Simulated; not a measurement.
# GaN (F-43m): G0W0 against the exchange fraction of its start, part 2 of 2

Aim: G0W0 for GaN (F-43m) as the exact-exchange fraction of the start is raised.

G0W0 on a series of starts, plane waves, PAW. Known limits of the many-body steps: not at the basis limit; no spin-orbit coupling.

So far. Step 5 (Start PBE with 60 % screened exact exchange): Against the run with 8×8×8 mesh, 95 empty bands, screening to 150 eV, PAW set soft_1 files on PBE with 20 % screened exact exchange, the gap moves by +0.88 eV, while the start moved by +2.20 eV.

## (6) Start PBE with 75 % screened exact exchange

This step: G0W0 on PBE, screened, (fraction 0.75, omega 0.2078 1/A), plane waves, PAW; PAW set soft_1.

input.yaml

```yaml
crystal:
  lattice:
    - [0.0, 2.2535006075, 2.2535006075]
    - [2.2535006075, 0.0, 2.2535006075]
    - [2.2535006075, 2.2535006075, 0.0]
  atoms:
    - { symbol: Ga, position: [0.0, 0.0, 0.0] }
    - { symbol: "N", position: [0.75, 0.75, 0.75] }
kpoints:
  mp_grid: { grid: [8, 8, 8] }
hamiltonian:
  xc:
    exchange: pbe
    correlation: pbe
    exx: { coeff: 0.75, omega: 0.2078 }
  pseudopotentials: { kind: paw, paw: { folder: soft_1 } }
scf:
  occupations: { method: fixed }
gw:
  n_empty_bands: 95
  ecut_chi: 150.0
  qp_bands: [v2, c2]
  qp_kpoints: band_edges
  screening: { model: contour_deformation }
```

Launch:

```
$ dft run input.yaml --threads 4 --pin off --max-ram 138240MiB --backend cuda --events-out ev --progress --plain --runs-dir out --devices 1 --max-vram 26GiB
```

Numbers of over 12 decimals in the logs are rounded to 6 here.

The log of the run:

```text
GPUs: using 1 of 1 available (devices: 1).
[...]
GPU FFT provider: cuFFT
GPU libraries: cuBLAS 13.8.2, cuFFT 12.4.0, cuSOLVER 12.3.4
Crystal: 2 atoms, lattice volume = 22.888 Å³
Basis set: ecut = 420 eV, 459 PW (Γ)
Bands: 13, of which v1, the nominal top of the filled ones, is band 9 counted from 1 (8 counted from 0)
Symmetry: 24 space group operations
[...]
k-points: 29 of 512 (time reversal used)
[...]
1    10     13.9040   -10.0979    -3.5523   -13.5421  0.8663    13.7960    13.7960  root
     1    11     21.5738    -7.3430    -4.3355   -11.1911  0.8673    21.0876    21.0864  root
[...]
28     8      2.4055   -21.0854     2.7595   -19.7013  0.8316     3.7695     3.7809  root
    28     9      2.7945   -19.8959     2.5410   -18.6010  0.8351     4.0317     4.0406  root
    28    10     17.2012    -8.1891    -3.8175   -11.8600  0.8643    17.0546    17.0545  root
    28    11     21.2866   -10.5688    -4.6382   -14.5037  0.8457    20.5862    20.5834  root
[key lines of the parts left out:]
Free energy (F): -4169.859299 eV
Fermi energy:    6.975397 eV
```

Wall time 27 s (1 × NVIDIA H100 80GB HBM3 (shared by 3 runs) with 4 threads of AMD EPYC 7R13 (Zen 3), shared host); peak memory 1.4 GiB; 46 s of CPU time.

This step gave:

| Quantity | Value |
| --- | --- |
| bands summed | 104 |
| RPA ε∞ on this mesh (eigenvalues) | 3.255, 3.255, 3.255 |
| plane waves in the screening matrix | 113 |
| G0W0 gap on the mesh | 4.505 eV |
| k of the valence top | 0, 0, 0 |
| k of the conduction bottom | 0, 0, 0 |
| starting gap on the mesh | 5.779 eV |
| least direct G0W0 gap on the computed points | 4.505 eV |

Against the run with 8×8×8 mesh, 95 empty bands, screening to 150 eV, PAW set soft_1 files on PBE with 60 % screened exact exchange, the gap moves by +0.31 eV, while the start moved by +0.89 eV.

## (7) Start PBE with 90 % screened exact exchange

This step: G0W0 on PBE, screened, (fraction 0.9, omega 0.2078 1/A), plane waves, PAW; PAW set soft_1.

input.yaml: that of step 6 with these lines changed.

```diff
@@ -14,3 +14,3 @@
     correlation: pbe
-    exx: { coeff: 0.75, omega: 0.2078 }
+    exx: { coeff: 0.9, omega: 0.2078 }
   pseudopotentials: { kind: paw, paw: { folder: soft_1 } }
```

The log of the run:

```text
GPUs: using 1 of 1 available (devices: 1).
[...]
GPU FFT provider: cuFFT
GPU libraries: cuBLAS 13.8.2, cuFFT 12.4.0, cuSOLVER 12.3.4
Crystal: 2 atoms, lattice volume = 22.888 Å³
Basis set: ecut = 420 eV, 459 PW (Γ)
Bands: 13, of which v1, the nominal top of the filled ones, is band 9 counted from 1 (8 counted from 0)
Symmetry: 24 space group operations
[...]
k-points: 29 of 512 (time reversal used)
[...]
1    10     14.2276    -9.7732    -3.4955   -12.9814  0.8756    13.9404    13.9401  root
     1    11     22.0409    -7.2021    -4.1772   -10.6282  0.8767    21.2922    21.2899  root
[...]
28     8      1.6741   -21.0304     2.5903   -20.3755  0.8432     3.5905     3.6094  root
    28     9      2.1301   -19.9649     2.3956   -19.3358  0.8465     3.8816     3.8966  root
    28    10     17.4570    -7.9170    -3.7072   -11.3469  0.8739    17.1800    17.1796  root
    28    11     21.9418   -10.3797    -4.4554   -13.7159  0.8569    20.8284    20.8225  root
[key lines of the parts left out:]
Free energy (F): -4170.413849 eV
Fermi energy:    6.389310 eV
```

Elapsed: 28 s, on 1 × NVIDIA H100 80GB HBM3 (shared by 3 runs) with 4 threads; peak memory 1.4 GiB.

Numbers from this step:

```
bands summed                                 : 104
RPA ε∞ on this mesh (eigenvalues)            : 3.027, 3.027, 3.027
plane waves in the screening matrix          : 113
G0W0 gap on the mesh                         : 4.802 eV
k of the valence top                         : 0, 0, 0
k of the conduction bottom                   : 0, 0, 0
starting gap on the mesh                     : 6.690 eV
least direct G0W0 gap on the computed points : 4.802 eV
```

Against the run with 8×8×8 mesh, 95 empty bands, screening to 150 eV, PAW set soft_1 files on PBE with 75 % screened exact exchange, the gap moves by +0.30 eV, while the start moved by +0.91 eV.

## (8) The series

All with 8×8×8 mesh, 95 empty bands, screening to 150 eV, PAW set soft_1 files. The hybrids mix exact exchange into PBE, at short range alone; the row at zero is PBE. Times are wall times on 1 × NVIDIA H100 80GB HBM3 (shared by 3 runs) with 4 threads of AMD EPYC 7R13 (Zen 3), shared host, good to a factor of about two.

```
exact-exchange fraction  starting gap (eV)  G0W0 gap (eV)  shift (eV)  mean RPA ε∞  time
                      0               1.72           2.84       +1.12         5.95  18 s
                    0.1               2.20           3.09       +0.89         5.24  23 s
                    0.2               2.70           3.32       +0.62         4.73  21 s
                    0.6               4.89           4.20       −0.70         3.53  20 s
                   0.75               5.78           4.51       −1.27         3.26  27 s
                    0.9               6.69           4.80       −1.89         3.03  28 s
```

How the two edges are built up, in eV (the quasiparticle level is the starting level plus Σx plus Σc less Vxc):

```
                                  run               edge  start      Σx     Σc     Vxc     Z     QP
                                  PBE        valence top   9.64  -23.84   2.95  -20.27  0.77   9.02
                                  PBE  conduction bottom  11.36  -11.61  -3.60  -15.71  0.80  11.86
PBE with 90 % screened exact exchange        valence top   6.39  -23.18   2.17  -22.63  0.86   8.01
PBE with 90 % screened exact exchange  conduction bottom  13.08   -9.56  -3.45  -12.74  0.88  12.81
```

For a hybrid start, Vxc holds its share of exact exchange.

## (9) What came out

```json
{
  "PBE": "start 1.72 eV, G0W0 2.84 eV",
  "PBE with 10 % screened exact exchange": "start 2.20 eV, G0W0 3.09 eV",
  "PBE with 20 % screened exact exchange": "start 2.70 eV, G0W0 3.32 eV",
  "PBE with 60 % screened exact exchange": "start 4.89 eV, G0W0 4.20 eV",
  "PBE with 75 % screened exact exchange": "start 5.78 eV, G0W0 4.51 eV",
  "PBE with 90 % screened exact exchange": "start 6.69 eV, G0W0 4.80 eV",
  "known limits": "not at the basis limit; no spin-orbit coupling"
}
```

What this shows: From 0 to 0.9 the starting gap changes by +4.97 eV and the G0W0 gap by +1.96 eV, while the mean ε∞ goes from 5.95 to 3.03. The correction changes sign near 0.39, where start and G0W0 agree at about 3.73 eV. Against experiment, by G0W0@PBE: the direct gap of 2.84 eV lies −0.39 eV from the measured 3.23 eV (exciton, 300 K, on 3C-SiC/Si(001), 2022). An exciton line or allowed optical edge lies below the quasiparticle gap by the binding energy; a forbidden edge can push the onset above it. The fundamental gap at the top of the series is 4.80 eV. These are gaps on a coarse mesh. The calculation has static nuclei and no excitons; a measured gap holds zero-point and thermal motion, which mostly lowers it. Against the values above the computed gap that would widen the miss. Too strong a screening could explain it: the start's gap is only 1.72 eV, and one shot does not repair that. Bands and cutoff are finite, so the gap is not at the basis limit. The miss can reach some tenths of an eV and take either sign; the mesh is an error of its own. The many-body steps are scalar-relativistic: spin-orbit coupling is not in them.

[Paths, hosts, dates, memory and timing lines, banners, echoed tables and standing remarks are left out of the program output.]

[Logs are printed without paths, hosts, clocks, repeated set-up lines and the standing remarks that a program may print on its own settings, such as how far it seeks lower states.]

[Runs of the session that timed out or met a known fault of the program may be left out.]

[Cells called generated may have been cut or substituted from an entry of the Crystallography Open Database or the Materials Project.]

[Hosts, paths, dates, database ids (printed as entryN), source tags and the programs' standing remarks are cut or masked in the printed files.]
